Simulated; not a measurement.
Computed results, one entry a study.

```cif
data_pds2
_symmetry_space_group_name_H-M 'P 1'
_symmetry_Int_Tables_number 1
_cell_length_a 3.9057
_cell_length_b 6.7648
_cell_length_c 17.0800
_cell_angle_alpha 90.000
_cell_angle_beta 90.000
_cell_angle_gamma 30.000
_cell_volume 225.64
loop_
_atom_site_label
_atom_site_type_symbol
_atom_site_fract_x
_atom_site_fract_y
_atom_site_fract_z
_atom_site_occupancy
Pd1 Pd 0.00000 0.00000 0.50000 1
S2 S 0.00000 0.33333 0.56093 1
S3 S 0.00000 0.33333 0.43907 1
_calc_subject 'PdS2 (model structure) sheet: optical absorption'
_calc_method 'DFT, PBE, plane-wave PAW, default files, scalar-relativistic, independent-particle optical response without local fields (and 2 further levels or steps)'
_calc_program 'unnamed code'
_calc_settings_of_one_run 'response mesh 33×33×1, line width 0.15 eV, carrier damping 0.05 eV, cutoff 420 eV, Fermi-Dirac occupations, smearing width 0.05 eV, geometry relaxed'
_calc_cost '3 runs, 2.6 min in all on 4 threads of AMD EPYC 7R43, shared host (the runs of this entry)'
_calc_notes 'Values taken over the cell’s volume include its vacuum. The program’s warnings: optics band completion and optics on partly filled bands. Bands touch or overlap by little at this level, so the carriers are few and their weight hangs on smearing, mesh and functional. The Fermi-Dirac width of 0.05 eV acts as an electron temperature of 580 K in the carriers’ term. The carriers’ damping of 0.05 eV is typed, not computed; it shapes the response at the lowest energies. The run has no spin polarisation; magnetic order or correlation, untested here, could change the spectrum.'
_calc_gap_on_the_path '0 eV'
_calc_strongest_absorbance_peak '9.22 eV'
_calc_peak_absorbance '15.1 %'
```

[Logs are printed without paths, hosts, clocks, repeated set-up lines and the standing remarks that a program may print on its own settings, such as how far it seeks lower states.]

[Hosts, paths, dates, database ids (printed as entryN), source tags and the programs' standing remarks are cut or masked in the printed files.]
